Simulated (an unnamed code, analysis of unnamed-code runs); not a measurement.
# Sr4P2O(001): segregation of Te_P, part 2 of 3

Question: does neutral Te_P prefer the (001) surface of Sr4P2O or the inside, and by how much? The same defect is put at one site in each of several layers from the top towards the middle of one slab. Model: a cell of 56 host atoms with 1 P taken out and 1 Te put in.

unnamed code; plane-wave PAW DFT, PBE and LDA; a slab with vacuum, neutral defects.

So far. Step 2 (The clean slab): On a dense mesh the slab's energy differs by 2 meV an atom, so the sampling is kept; the layers are compared at one sampling, where most of this error should cancel, which was not tested. Step 3 (Does the supercell reconstruct?): Atoms end at most 0.31 Å from the small cell's positions: the larger cell lets the slab distort, and the defects are built on the new structure.

### Step 4. The defect, layer by layer

Level of this step: plane-wave PAW DFT, PBE, periodic cell with vacuum; relaxation of a neutral defect in a slab (unnamed code).

Each layer's defect is relaxed from random displacements. Layer 1 is shown in full.

The input, layer1_M1.relax/input.yaml:

```yaml
crystal:
  lattice:
    - [9.628512, 0.0, 0.0]
    - [0.0, 9.628512, 0.0]
    - [0.0, 0.0, 27.0]
  atoms:
    - { symbol: Sr, position: [0.28257599, 0.25060862, 0.74940512] }
    - { symbol: Sr, position: [0.50080779, 0.53244606, 0.2501976] }
    - { symbol: Sr, position: [0.50050283, 0.24715569, 0.64019316] }
    - { symbol: Sr, position: [0.25407637, 0.50058239, 0.64970406] }
    - { symbol: Sr, position: [0.50000415, 0.46891661, 0.45684482] }
    - { symbol: Sr, position: [0.21883211, 0.25031999, 0.54268037] }
    - { symbol: Sr, position: [0.25023442, 0.50427326, 0.34971495] }
    - { symbol: Sr, position: [0.4963172, 0.25033119, 0.3393005] }
    - { symbol: P, position: [0.23738416, 0.25020981, 0.27091477] }
    - { symbol: Te, position: [0.50046158, 0.48925766, 0.7287574] }
    - { symbol: P, position: [0.50064396, 0.50931594, 0.56758377] }
    - { symbol: P, position: [0.26074752, 0.25030745, 0.43193572] }
    - { symbol: O, position: [0.25215036, 0.2505987, 0.65578501] }
    - { symbol: O, position: [0.50027856, 0.50196533, 0.34382065] }
    - { symbol: Sr, position: [0.21851446, 0.75014539, 0.74939431] }
    - { symbol: Sr, position: [0.50034666, 0.96834331, 0.25019201] }
    - { symbol: Sr, position: [0.50057273, 0.75408846, 0.66033589] }
    - { symbol: Sr, position: [0.2470071, 1.00061465, 0.64986978] }
    - { symbol: Sr, position: [0.50038164, 1.03191428, 0.45691399] }
    - { symbol: Sr, position: [0.28208692, 0.7507973, 0.54280521] }
    - { symbol: Sr, position: [0.25023457, 0.99636528, 0.34983842] }
    - { symbol: Sr, position: [0.50407568, 0.75034629, 0.35938123] }
    - { symbol: P, position: [0.2615644, 0.75035771, 0.27081272] }
    - { symbol: P, position: [0.50052779, 1.01329329, 0.72869699] }
    - { symbol: P, position: [0.5005949, 0.9901682, 0.56766632] }
    - { symbol: P, position: [0.24173035, 0.75021162, 0.43203511] }
    - { symbol: O, position: [0.24894906, 0.75056367, 0.65570645] }
    - { symbol: O, position: [0.500231, 0.99870639, 0.3438121] }
    - { symbol: Sr, position: [0.71832852, 0.25015024, 0.74939904] }
    - { symbol: Sr, position: [1.00031285, 0.46813537, 0.25018388] }
    - { symbol: Sr, position: [1.00051765, 0.2540891, 0.6603204] }
    - { symbol: Sr, position: [0.74699948, 0.50060133, 0.64985031] }
    - { symbol: Sr, position: [1.00055608, 0.53190672, 0.45690218] }
    - { symbol: Sr, position: [0.78198431, 0.2507194, 0.54273984] }
    - { symbol: Sr, position: [0.75025011, 0.49637313, 0.34990173] }
    - { symbol: Sr, position: [1.0040777, 0.25031645, 0.35938918] }
    - { symbol: P, position: [0.76147513, 0.25033858, 0.27084279] }
    - { symbol: P, position: [1.00063756, 0.5132982, 0.72866828] }
    - { symbol: P, position: [1.00051395, 0.49010645, 0.56765666] }
    - { symbol: P, position: [0.74154739, 0.25027256, 0.43202034] }
    - { symbol: O, position: [0.74887274, 0.25056123, 0.65578916] }
    - { symbol: O, position: [1.00023649, 0.49868045, 0.34381551] }
    - { symbol: Sr, position: [0.78271909, 0.7505495, 0.74940719] }
    - { symbol: Sr, position: [1.00052366, 1.03235885, 0.25019669] }
    - { symbol: Sr, position: [1.00053923, 0.74715563, 0.64019297] }
    - { symbol: Sr, position: [0.75406641, 1.00058374, 0.64971634] }
    - { symbol: Sr, position: [1.00016784, 0.96876837, 0.45680202] }
    - { symbol: Sr, position: [0.71896965, 0.75036464, 0.54267982] }
    - { symbol: Sr, position: [0.75020256, 1.00426203, 0.34977875] }
    - { symbol: Sr, position: [0.99633663, 0.75028809, 0.33924983] }
    - { symbol: P, position: [0.73750974, 0.75033869, 0.27090852] }
    - { symbol: P, position: [1.00052585, 0.98918741, 0.72874135] }
    - { symbol: P, position: [1.00059271, 1.00927097, 0.56756563] }
    - { symbol: P, position: [0.76078716, 0.75025937, 0.43194041] }
    - { symbol: O, position: [0.75219156, 0.75059249, 0.65578663] }
    - { symbol: O, position: [1.00023777, 1.00190207, 0.34388309] }
basis:
  ecutwfc: 420
  xc_grid: 2
hamiltonian:
  xc: pbe
kpoints:
  mp_grid: { grid: [2, 2, 1] }
magnetization:
  spin_polarized: true
  initial_magnetization: 1
  spin_locking: { lock_magnetization: hard }
scf:
  occupations: { method: fermi_dirac, width: 0.01 }
  max_iter: 100
output:
  forces: true
relax:
  f_tol: 0.03
  max_steps: 90
  random_displacement: { amplitude: 0.05, seed: 1575 }
```

Run with:

```sh
$ dft run input.yaml --threads 4 --pin off --max-ram 18841MiB --backend cpu --events-out ev --progress --plain --runs-dir out
```

Numbers of over 12 decimals in the logs are rounded to 6 here.

The log of the run:

```text
[...]
Crystal: 56 atoms, lattice volume = 2503.123 Å³
Basis set: ecut = 420 eV, 48823 PW (Γ), exchange–correlation on 144×144×384 points (8 copies of the dense FFT grid, shifted against one another)
Bands: 286, of which v1, the nominal top of the filled ones, is band 230 counted from 1 (229 counted from 0)
Symmetry: 1 space group operations
k-points: 4
[...]
Starting moments: Σ|m| = 1 μB on 56 of 56 sites
[...]
SCF iter   1: F=—  HF=-136372.368712 eV  |F-HF|=—  |Δ(HF+E_count)|=         —  Δρ=2.81e-2 (↑2.76e-2 ↓2.81e-2)  dr2=1.56e2  dr2_m=5.62e-3  M=1.000 μB ∫|m|=1.000 μB  β_m=0.30  ethr=3.10e-3  ⟨swp⟩=14.9  Hψ=16146  notcnv=0  defer=83
[...]
spin=Collinear: Resta preconditioning applied to the charge; magnetization (m = ρ↑ − ρ↓) channel mixes plain (no charge-response kernel on spin).
SCF iter   2: F=—  HF=-136337.911387 eV  |F-HF|=—  |Δ(HF+E_count)|=    3.45e1  Δρ=1.01e-2 (↑9.85e-3 ↓1.01e-2)  dr2=3.21e1  dr2_m=6.20e-3  M=1.000 μB ∫|m|=1.009 μB  β_m=0.39  ethr=3.10e-3  ⟨swp⟩=4.1  Hψ=5071  notcnv=0  defer=394
[...]
SCF iter  12: F=-136330.316439 eV  HF=-136330.316442 eV  |F-HF|=2.46e-6  |Δ(HF+E_count)|=   1.48e-5  Δρ=6.86e-6 (↑6.86e-6 ↓5.35e-6)  dr2=9.82e-6  dr2_m=9.75e-8  M=1.000 μB ∫|m|=1.140 μB  ethr=4.90e-9  ⟨swp⟩=5.8  Hψ=7052  notcnv=0
SCF 1 converged in 12 iterations: F = -136330.316439 eV  dr2 = 9.82e-6
[...]
relax step   1: F+E_penalty+E_count = -136330.31643940 eV  Δ(F+E_penalty+E_count) = +0.000e0 eV  max|allowed force component| = 1.505e0 eV/Å  Δτ_max = 0.0000 Å  (12 SCF iters, dr2 threshold 2.25e-5 eV, accepted)
[...]
relax step   2: F+E_penalty+E_count = -136331.30857368 eV  Δ(F+E_penalty+E_count) = -9.921e-1 eV  max|allowed force component| = 5.096e-1 eV/Å  Δτ_max = 0.1949 Å  (7 SCF iters, dr2 threshold 1.00e-4 eV, accepted)
[...]
relax step   4: F+E_penalty+E_count = -136331.52950325 eV  Δ(F+E_penalty+E_count) = -6.623e-2 eV  max|allowed force component| = 2.072e-1 eV/Å  Δτ_max = 0.2000 Å  (9 SCF iters, dr2 threshold 3.96e-6 eV, accepted)
[...]
relax step   6: F+E_penalty+E_count = -136331.52158214 eV  Δ(F+E_penalty+E_count) = +2.371e-2 eV  max|allowed force component| = 2.330e-1 eV/Å  Δτ_max = 0.2000 Å  (9 SCF iters, dr2 threshold 3.62e-6 eV, rejected (line search))
[...]
relax step   7: F+E_penalty+E_count = -136331.57060154 eV  Δ(F+E_penalty+E_count) = -2.531e-2 eV  max|allowed force component| = 1.696e-2 eV/Å  Δτ_max = 0.0371 Å  (10 SCF iters, accepted)
SCF converged after 10 iterations
Stability checked in part: among states of this total moment the steps that led to this state did not find it unstable. No probe was made; neither looks for a lower state of another moment (fixed_total_moment; see scf.lower_state_search)
Magnetization: 1.0000 μB (230.0000 up, 229.0000 down)
Absolute magnetization: 1.1424 μB (∫|ρ↑−ρ↓|, with the PAW one-centre terms)
[...]
Per-site moments (μB) at R_I (Å): [(0.00304666, 1.012533), (0.000906556, 1.048686), (0.0017814, 1.002599), [... 53 left out ...]
Free energy (F): -136331.570602 eV
[...]
Internal energy: -136331.569888 eV  (E = F + TS)
E sigma→0 (E₀):  -136331.570245 eV
Entropy (-TS):   -0.000714 eV (-0.013 meV/atom)
Fermi energy:    4.602710 (↑ 4.811734, ↓ 3.803296) eV
[...]
--- Forces (eV/Å), atoms counted from 1 ---
  atom   1  Sr    -0.00180652    -0.00304095     0.01128337
  atom   2  Sr     0.00090661    -0.00159946    -0.00008844
  atom   3  Sr     0.00306937    -0.00062284     0.00701217
  atom   4  Sr    -0.00058599     0.00059031     0.00916474
  [... 5 atoms left out ...]
  atom  10  Te     0.00120779     0.00017045    -0.00394241
  [... 2 atoms left out ...]
  atom  13  O      0.01168697     0.00064935    -0.00365458
  [... 1 atom left out ...]
  atom  15  Sr     0.00121738     0.00634381     0.00491827
  [... 1 atom left out ...]
  atom  17  Sr    -0.00174058    -0.00231611     0.01127629
  [... 11 atoms left out ...]
  atom  29  Sr     0.00411423    -0.00323056     0.00877778
  [... 2 atoms left out ...]
  atom  32  Sr     0.00406188     0.00452224     0.00964617
  [... 10 atoms left out ...]
  atom  43  Sr    -0.00045466     0.00493781     0.00096068
  [... 13 atoms left out ...]
  max |Σ_I F_I| component: 1.70e-5 eV/Å
--- Relaxed structure (7 steps of the walk, 6 accepted, 0 SCFs on fresh bases) ---
  F+E_penalty+E_count = -136331.57060154 eV   max|allowed force component| = 1.696e-2 eV/Å
  atoms:
    - { symbol: Sr, position: [0.259407, 0.222869, 0.751711] }
    - { symbol: Sr, position: [0.501275, 0.533882, 0.249606] }
    - { symbol: Sr, position: [0.501356, 0.240849, 0.643204] }
    - { symbol: Sr, position: [0.250320, 0.500803, 0.650410] }
    [... 5 atoms left out ...]
    - { symbol: Te, position: [0.501467, 0.501620, 0.744037] }
    [... 2 atoms left out ...]
    - { symbol: O, position: [0.254307, 0.250682, 0.661360] }
    [... 1 atom left out ...]
    - { symbol: Sr, position: [0.216001, 0.759484, 0.749726] }
    [... 1 atom left out ...]
    - { symbol: Sr, position: [0.501382, 0.765430, 0.656556] }
    [... 11 atoms left out ...]
    - { symbol: Sr, position: [0.743446, 0.222918, 0.751671] }
    [... 2 atoms left out ...]
    - { symbol: Sr, position: [0.752438, 0.500757, 0.650328] }
    [... 10 atoms left out ...]
    - { symbol: Sr, position: [0.786634, 0.759615, 0.749691] }
    [... 13 atoms left out ...]
```

Elapsed: 13 min, on 4 threads of Arm Neoverse V2, shared host; peak memory 13 GiB; 50 min of CPU time.

The steps of the relaxation:

```tsv
step	energy less that of the first step (eV)	largest force component (eV/Å)
1	0.0000	1.5046
2	-0.9921	0.5096
3	-1.1468	0.1858
4	-1.2131	0.2072
5	-1.2289	0.1116
6	-1.2051	0.2330
7	-1.2542	0.0170
```

Relaxation step 6 was tried and not accepted.

The atoms that moved most (Å, from the sites as typed, ahead of the random displacement, the mean shift of all atoms taken out):

```tsv
atom	dx	dy	dz	length
Te10	0.000	0.115	0.407	0.423
Sr1	-0.232	-0.271	0.057	0.362
Sr29	0.233	-0.267	0.056	0.358
Sr17	-0.001	0.105	-0.108	0.150
O13	0.012	-0.004	0.145	0.145
O41	-0.012	-0.004	0.140	0.141
P52	-0.001	0.106	0.039	0.112
Sr18	-0.041	0.008	-0.104	0.112
```

Neighbours of Te10 at the end:

```tsv
atom	distance (Å)
Sr17	3.469
Sr4	3.498
Sr32	3.499
Sr29	3.560
Sr1	3.561
Sr3	3.704
Sr43	3.706
Sr15	3.707
```

All relaxations:

```tsv
layer	depth (Å)	moment (μB)	outcome	structures computed	largest displacement from the input (Å)	time
1	0.56	1	converged	7	0.42	13 min
2	4.91	1	converged	6	0.30	15 min
```

The relaxation ends 22 meV an atom lower than the displaced start, with a largest force component of 0.017 eV/Å.

(Continued in part 3 of 3.)

[Logs are printed without paths, hosts, clocks, repeated set-up lines and the standing remarks that a program may print on its own settings, such as how far it seeks lower states.]

[Hosts, paths, dates, database ids (printed as entryN), source tags and the programs' standing remarks are cut or masked in the printed files.]

[Maps of the electrostatic potential energy from the unnamed code leave out the sawtooth potential of an applied field or a dipole correction, so their vacuum need not be flat.]
